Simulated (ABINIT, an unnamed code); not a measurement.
# BaZrO3 (Pm-3m): response to strain, field and displacements

How stiff is BaZrO3 (Pm-3m), and how do its ions respond?

Method: DFT LDA, scalar-relativistic, plane waves, PseudoDojo norm-conserving pseudopotentials, in ABINIT 10.8.3.

**Measured values to reproduce.**

“Excitation-Dependent Photoluminescence of BaZrO3:Eu3+ Crystals” (2022, pmc:9457899) reports for BaZrO3, cubic perovskite, by XRD Rietveld refinement (undoped submicron crystals from molten salt synthesis): lattice constant a (a, undoped) 4.1947 ± 0.0002 Å [submicron molten-salt powder; measurement temperature not stated].

For BaZrO3, cubic perovskite (ceramic, earlier study, 10 K), “Broadband dielectric spectroscopy of Ba(Zr,Ti)O3: dynamics of relaxors and diffuse ferroelectrics” (2013, arxiv:1312.3131) quotes earlier work: static dielectric constant (static permittivity) about 40 [polycrystalline ceramic; value quoted from the authors' earlier paper].

### 1. The starting structure

Symmetry: Pm-3m, No. 221, cubic system. The conventional cell has a = 4.191 Å, b = 4.191 Å, c = 4.191 Å, α = 90.00°, β = 90.00°, γ = 90.00°. Nearest to Ba lie 12 O at 2.96 Å. Nearest to Zr lie 6 O at 2.10 Å. O has 2 Zr at 2.10 Å and 4 Ba at 2.96 Å nearest. Farther neighbours and most contacts between anions are not listed.

As a file:

```cif
data_structure
_symmetry_space_group_name_H-M 'Pm-3m'
_symmetry_Int_Tables_number 221
_cell_length_a 4.1913
_cell_length_b 4.1913
_cell_length_c 4.1913
_cell_angle_alpha 90.000
_cell_angle_beta 90.000
_cell_angle_gamma 90.000
_cell_volume 73.63
loop_
_atom_site_label
_atom_site_type_symbol
_atom_site_symmetry_multiplicity
_atom_site_Wyckoff_symbol
_atom_site_fract_x
_atom_site_fract_y
_atom_site_fract_z
_atom_site_occupancy
Ba1 Ba 1 a 0.00000 0.00000 0.00000 1
Zr1 Zr 1 b 0.50000 0.50000 0.50000 1
O1 O 3 c 0.00000 0.50000 0.50000 1
```

### 2. A probe with smearing

A first run with smearing and empty bands tells whether the crystal has a gap, which decides between fixed occupations and smearing later on.

probe.abi

```
# ground state
tolvrs 1.0d-08
prtden 1
prtwf 1

# basis, mesh and filling
ecut 44.0
ecutsm 3.0
ngkpt 4 4 4
nshiftk 1
shiftk 0.0 0.0 0.0
istwfk *1
occopt 7
tsmear 0.005
nband 29
nstep 100
diemac 9.0
prtebands 0
prtgsr 0
useylm 1

# cell and atoms
acell 7.920484695 7.920484695 7.920484695
rprim 
    1.0 0.0 0.0
    0.0 1.0 0.0
    0.0 0.0 1.0
ntypat 3
znucl 56 40 8
natom 5
typat 1 2 3 3 3
xred 
    0.0 0.0 0.0
    0.5 0.5 0.5
    0.0 0.5 0.5
    0.5 0.0 0.5
    0.5 0.5 0.0
pp_dirpath "./pseudo"
pseudos "Ba.upf, Zr.upf, O.upf"
```

The run is started by

```sh
$ OMP_NUM_THREADS=1 mpirun -n 10 abinit probe.abi > probe.log
```

Numbers of over 12 decimals in the logs are rounded to 6 here.

probe.abo, the main output file:

```text
[banners, grids, parts of the stress and lines that vanish by symmetry left out]
- input  file    -> probe.abi
- output file    -> probe.abo
- root for input  files -> probei
[...]
Symmetries : space group Pm -3 m (#221); Bravais cP (primitive cubic)
[...]
mpw =        6968          nfft =      110592          nkpt =          10
[...]
== DATASET  1 ==================================================================
[...]
cutoff_energies: {ecut:  44.0, pawecutdg:  -1.0, }
[...]
ETOT  1  -128.26029347959    -1.283E+02 9.138E-02 1.706E+03
 ETOT  2  -127.14370877717     1.117E+00 3.941E-02 5.226E+03
 ETOT  3  -128.73582948656    -1.592E+00 1.219E-02 1.076E+02
 ETOT  4  -128.75876348007    -2.293E-02 1.085E-02 1.823E+01
 ETOT  5  -128.76158969171    -2.826E-03 4.096E-03 2.498E+00
[...]
ETOT  9  -128.76227638118    -1.140E-08 7.452E-04 4.880E-07
 ETOT 10  -128.76227638131    -1.272E-10 1.859E-04 9.542E-09
 At SCF step   10       vres2   =  9.54E-09 < tolvrs=  1.00E-08 =>converged.
[...]
sigma(1 1)=  1.65873899E-04  sigma(3 2)=  0.00000000E+00
  sigma(2 2)=  1.65873899E-04  sigma(3 1)=  0.00000000E+00
  sigma(3 3)=  1.65873899E-04  sigma(2 1)=  0.00000000E+00
[...]
convergence: {deltae: -1.272E-10, res2:  9.542E-09, residm:  1.859E-04, diffor: null, }
etotal    :  -1.28762276E+02
[...]
sigma(1 1)=  1.65873899E-04  sigma(3 2)=  0.00000000E+00
  sigma(2 2)=  1.65873899E-04  sigma(3 1)=  0.00000000E+00
  sigma(3 3)=  1.65873899E-04  sigma(2 1)=  0.00000000E+00
[...]
- sigma(1 1)=  4.88017858E+00  sigma(3 2)=  0.00000000E+00
- sigma(2 2)=  4.88017858E+00  sigma(3 1)=  0.00000000E+00
- sigma(3 3)=  4.88017858E+00  sigma(2 1)=  0.00000000E+00
[...]
fcart     -0.0000000000E+00 -0.0000000000E+00 -0.0000000000E+00
           strten      1.6587389851E-04  1.6587389851E-04  1.6587389851E-04
================================================================================

[key lines of the parts left out:]
pressure_GPa:  -4.8802E+00
```

It took 11 s on 10 MPI ranks of Arm Neoverse V1, shared host; 1.7 min of CPU time.

This step gave:

```yaml
volume_per_atom: 14.73 Å³
pressure: -4.880 GPa
gap_on_the_k_mesh: 3.104 eV
```

A gap of 3.1 eV opens on this mesh, so the crystal is taken as an insulator.

### 3. Relaxation

The harmonic expansion needs vanishing forces, and a free crystal bears no stress, so cell and atoms are brought to rest. Stress is more sensitive to the basis than forces are: the last 3 Ha under the cutoff are smoothed with ecutsm.

relax.abi

```
# relaxation
ionmov 2
optcell 2
dilatmx 1.08
ntime 40
tolmxf 1.0d-05
tolvrs 1.0d-14
prtwf 0
prtden 0
chksymtnons 0

# basis, mesh and filling
ecut 44.0
ecutsm 3.0
ngkpt 6 6 6
nshiftk 1
shiftk 0.0 0.0 0.0
istwfk *1
occopt 1
nband 20
nstep 100
diemac 9.0
prtebands 0
prtgsr 0
useylm 1

# cell and atoms
acell 7.920484695 7.920484695 7.920484695
rprim 
    1.0 0.0 0.0
    0.0 1.0 0.0
    0.0 0.0 1.0
ntypat 3
znucl 56 40 8
natom 5
typat 1 2 3 3 3
xred 
    0.0 0.0 0.0
    0.5 0.5 0.5
    0.0 0.5 0.5
    0.5 0.0 0.5
    0.5 0.5 0.0
pp_dirpath "./pseudo"
pseudos "Ba.upf, Zr.upf, O.upf"
```

The run is started by

```sh
$ OMP_NUM_THREADS=1 mpirun -n 16 abinit relax.abi > relax.log
```

relax.abo, the main output file:

```text
[banners, grids, parts of the stress and lines that vanish by symmetry left out]
- input  file    -> relax.abi
- output file    -> relax.abo
- root for input  files -> relaxi
[...]
Symmetries : space group Pm -3 m (#221); Bravais cP (primitive cubic)
[...]
mpw =        8746          nfft =      157464          nkpt =          20
[...]
== DATASET  1 ==================================================================
[...]
-    --> not optimal distribution: autoparal keyword recommended in input file <--
[...]
cutoff_energies: {ecut:  44.0, pawecutdg:  -1.0, }
[...]
ETOT  1  -128.32089738450    -1.283E+02 2.104E-01 1.289E+03
 ETOT  2  -128.45278006115    -1.319E-01 4.065E-03 1.359E+03
 ETOT  3  -128.72819183551    -2.754E-01 2.603E-03 1.914E+02
 ETOT  4  -128.76013497407    -3.194E-02 3.091E-04 1.518E+01
 ETOT  5  -128.76166512530    -1.530E-03 3.342E-05 5.691E+00
[...]
At SCF step   19       vres2   =  8.57E-15 < tolvrs=  1.00E-14 =>converged.
[...]
sigma(1 1)=  1.66737847E-04  sigma(3 2)=  0.00000000E+00
  sigma(2 2)=  1.66737847E-04  sigma(3 1)=  0.00000000E+00
  sigma(3 3)=  1.66737847E-04  sigma(2 1)=  0.00000000E+00
[...]
convergence: {deltae: -1.000E-11, res2:  8.574E-15, residm:  4.092E-19, diffor: null, }
etotal    :  -1.28762645E+02
[...]
ETOT  1  -128.75568709730    -1.288E+02 1.244E-04 9.035E+01
[...]
At SCF step   15       vres2   =  2.91E-16 < tolvrs=  1.00E-14 =>converged.
[...]
sigma(1 1)=  8.58003984E-05  sigma(3 2)=  0.00000000E+00
  sigma(2 2)=  8.58003984E-05  sigma(3 1)=  0.00000000E+00
  sigma(3 3)=  8.58003984E-05  sigma(2 1)=  0.00000000E+00
[...]
convergence: {deltae: -3.695E-13, res2:  2.907E-16, residm:  2.796E-19, diffor: null, }
etotal    :  -1.28763587E+02
[...]
ETOT  1  -128.75559960850    -1.288E+02 1.059E-03 9.654E+01
[...]
At SCF step   13       vres2   =  7.02E-15 < tolvrs=  1.00E-14 =>converged.
[...]
sigma(1 1)= -3.77109397E-06  sigma(3 2)=  0.00000000E+00
  sigma(2 2)= -3.77109397E-06  sigma(3 1)=  0.00000000E+00
  sigma(3 3)= -3.77109397E-06  sigma(2 1)=  0.00000000E+00
[...]
convergence: {deltae: -3.979E-12, res2:  7.019E-15, residm:  9.671E-18, diffor: null, }
etotal    :  -1.28763901E+02
[...]
ETOT  1  -128.76388614029    -1.288E+02 5.025E-10 1.764E-01
[...]
ETOT 12  -128.76390151985     4.604E-12 2.580E-18 1.682E-14
 ETOT 13  -128.76390151986    -9.067E-12 9.938E-20 3.360E-16
 At SCF step   13       vres2   =  3.36E-16 < tolvrs=  1.00E-14 =>converged.
[...]
sigma(1 1)=  7.78086568E-08  sigma(3 2)=  0.00000000E+00
  sigma(2 2)=  7.78086568E-08  sigma(3 1)=  0.00000000E+00
  sigma(3 3)=  7.78086568E-08  sigma(2 1)=  0.00000000E+00
[...]
convergence: {deltae: -9.067E-12, res2:  3.360E-16, residm:  9.938E-20, diffor: null, }
etotal    :  -1.28763902E+02
[...]
At Broyd/MD step   4, gradients are converged :
[...]
sigma(1 1)=  7.78086568E-08  sigma(3 2)=  0.00000000E+00
  sigma(2 2)=  7.78086568E-08  sigma(3 1)=  0.00000000E+00
  sigma(3 3)=  7.78086568E-08  sigma(2 1)=  0.00000000E+00
[...]
- sigma(1 1)=  2.28920972E-03  sigma(3 2)=  0.00000000E+00
- sigma(2 2)=  2.28920972E-03  sigma(3 1)=  0.00000000E+00
- sigma(3 3)=  2.28920972E-03  sigma(2 1)=  0.00000000E+00
[...]
fcart     -0.0000000000E+00 -0.0000000000E+00 -0.0000000000E+00
           strten      7.7808656780E-08  7.7808656780E-08  7.7808656788E-08
================================================================================

[key lines of the parts left out:]
pressure_GPa:  -2.2892E-03
Total energy (etotal) [Ha]= -1.28763901519860E+02
```

Elapsed: 80 s, on 16 MPI ranks.

The steps of the relaxation:

```tsv
step	energy less that of the first step (eV)	largest force (eV/Å)	volume (Å³)
1	0.0000	0.0000	73.63
2	-0.0256	0.0000	72.53
3	-0.0342	0.0000	71.41
4	-0.0342	0.0000	71.46
```

```tsv
conventional cell, symmetrised	before	after	change
a (Å)	4.191	4.150	-1.0 %
b (Å)	4.191	4.150	-1.0 %
c (Å)	4.191	4.150	-1.0 %
volume (Å³/atom)	14.73	14.29	-2.9 %
```

The relaxed structure:

```xyz
5
Lattice="4.1497 0.0000 0.0000 0.0000 4.1497 0.0000 0.0000 0.0000 4.1497" Properties=species:S:1:pos:R:3 pbc="T T T"
Ba    0.0000    0.0000    0.0000
Zr    2.0749    2.0749    2.0749
O     0.0000    2.0749    2.0749
O     2.0749    0.0000    2.0749
O     2.0749    2.0749    0.0000
```

This step gave:

| Item | Value |
| --- | --- |
| volume per atom | 14.29 Å³ |
| pressure | -0.002289 GPa |

The volume changes by -2.9 % in this run and stands -2.9 % from the first cell.

### 4. Self-consistent run for the response

The response is built on these wavefunctions, so the potential is converged far more tightly than an energy would need. The mesh is shifted off Γ, since shifted meshes converge sums over the zone faster. ecutsm smooths the kinetic energy at the cutoff, which the strain response needs since the basis changes with the cell.

gs.abi

```
# ground state
tolvrs 1.0d-16
prtden 1
prtwf 1

# basis, mesh and filling
ecut 44.0
ecutsm 3.0
ngkpt 6 6 6
nshiftk 1
shiftk 0.5 0.5 0.5
istwfk *1
occopt 1
nband 20
nstep 100
diemac 9.0
prtebands 0
prtgsr 0
useylm 1

# cell and atoms
acell 7.841826724 7.841826724 7.841826724
rprim 
    1.0 0.0 0.0
    0.0 1.0 0.0
    0.0 0.0 1.0
ntypat 3
znucl 56 40 8
natom 5
typat 1 2 3 3 3
xred 
    0.0 0.0 0.0
    0.5 0.5 0.5
    0.0 0.5 0.5
    0.5 0.0 0.5
    0.5 0.5 0.0
pp_dirpath "./pseudo"
pseudos "Ba.upf, Zr.upf, O.upf"
```

The run is started by

```sh
$ OMP_NUM_THREADS=1 mpirun -n 16 abinit gs.abi > gs.log
```

gs.abo, the main output file:

```text
[banners, grids, parts of the stress and lines that vanish by symmetry left out]
- input  file    -> gs.abi
- output file    -> gs.abo
- root for input  files -> gsi
[...]
Symmetries : space group Pm -3 m (#221); Bravais cP (primitive cubic)
[...]
mpw =        6760          nfft =      110592          nkpt =          10
[...]
== DATASET  1 ==================================================================
[...]
-    --> not optimal distribution: autoparal keyword recommended in input file <--
[...]
cutoff_energies: {ecut:  44.0, pawecutdg:  -1.0, }
[...]
ETOT  1  -128.28565028096    -1.283E+02 1.915E-01 7.730E+02
 ETOT  2  -128.56833357595    -2.827E-01 3.610E-03 6.030E+02
 ETOT  3  -128.73090787628    -1.626E-01 2.116E-03 1.335E+02
 ETOT  4  -128.74983710026    -1.893E-02 4.606E-04 5.924E+01
 ETOT  5  -128.76355428494    -1.372E-02 9.845E-05 1.561E+00
[...]
ETOT 18  -128.76392320674    -5.002E-12 4.136E-19 1.143E-15
 ETOT 19  -128.76392320674    -1.933E-12 3.111E-20 1.184E-17
 At SCF step   19       vres2   =  1.18E-17 < tolvrs=  1.00E-16 =>converged.
[...]
sigma(1 1)=  1.28342547E-07  sigma(3 2)=  0.00000000E+00
  sigma(2 2)=  1.28342547E-07  sigma(3 1)=  0.00000000E+00
  sigma(3 3)=  1.28342547E-07  sigma(2 1)=  0.00000000E+00
[...]
convergence: {deltae: -1.933E-12, res2:  1.184E-17, residm:  3.111E-20, diffor: null, }
etotal    :  -1.28763923E+02
[...]
sigma(1 1)=  1.28342547E-07  sigma(3 2)=  0.00000000E+00
  sigma(2 2)=  1.28342547E-07  sigma(3 1)=  0.00000000E+00
  sigma(3 3)=  1.28342547E-07  sigma(2 1)=  0.00000000E+00
[...]
- sigma(1 1)=  3.77596810E-03  sigma(3 2)=  0.00000000E+00
- sigma(2 2)=  3.77596810E-03  sigma(3 1)=  0.00000000E+00
- sigma(3 3)=  3.77596810E-03  sigma(2 1)=  0.00000000E+00
[...]
fcart     -0.0000000000E+00 -0.0000000000E+00 -0.0000000000E+00
           strten      1.2834254700E-07  1.2834254698E-07  1.2834254698E-07
================================================================================

[key lines of the parts left out:]
pressure_GPa:  -3.7760E-03
```

Elapsed: 12 s, on 16 MPI ranks.

Numbers from this step:

- pressure: -0.003776 GPa

The cell stands at -0.0038 GPa, close enough for phonons.

### 5. Empty bands

Empty bands on the ground state's density check that the gap assumed so far is there in this cell.

gap.abi

```
# empty bands on the ground state's density
iscf -2
getden_filepath "gso_DEN"
tolwfr 1.0d-12
nbdbuf 2
prtwf 0

# basis, mesh and filling
ecut 44.0
ecutsm 3.0
ngkpt 6 6 6
nshiftk 1
shiftk 0.0 0.0 0.0
istwfk *1
occopt 1
nband 24
nstep 100
diemac 9.0
prtebands 0
prtgsr 0
useylm 1

# cell and atoms
acell 7.841826724 7.841826724 7.841826724
rprim 
    1.0 0.0 0.0
    0.0 1.0 0.0
    0.0 0.0 1.0
ntypat 3
znucl 56 40 8
natom 5
typat 1 2 3 3 3
xred 
    0.0 0.0 0.0
    0.5 0.5 0.5
    0.0 0.5 0.5
    0.5 0.0 0.5
    0.5 0.5 0.0
pp_dirpath "./pseudo"
pseudos "Ba.upf, Zr.upf, O.upf"
```

The run is started by

```sh
$ OMP_NUM_THREADS=1 mpirun -n 16 abinit gap.abi > gap.log
```

gap.abo, the main output file:

```text
[banners, grids, parts of the stress and lines that vanish by symmetry left out]
- input  file    -> gap.abi
- output file    -> gap.abo
- root for input  files -> gapi
[...]
Symmetries : space group Pm -3 m (#221); Bravais cP (primitive cubic)
[...]
mpw =        6776          nfft =      110592          nkpt =          20
[...]
== DATASET  1 ==================================================================
[...]
-    --> not optimal distribution: autoparal keyword recommended in input file <--
[...]
cutoff_energies: {ecut:  44.0, pawecutdg:  -1.0, }
[...]
-outvars: echo values of variables after computation
            acell      7.8418267240E+00  7.8418267240E+00  7.8418267240E+00 Bohr
================================================================================
```

Wall time 13 s (16 MPI ranks); 3.5 min of CPU time.

This step gave:

```
gap on the k-mesh : 3.173 eV
```

In this cell the gap on the mesh is 3.2 eV, indirect (smallest direct 3.3 eV), so fixed occupations hold.

[end of part 1 of 4]

[Host names and launcher messages were left out of these logs when they were recorded.]

[Logs are printed without paths, hosts, clocks, repeated set-up lines and the standing remarks that a program may print on its own settings, such as how far it seeks lower states.]

[Hosts, paths, dates, database ids (printed as entryN), source tags and the programs' standing remarks are cut or masked in the printed files.]
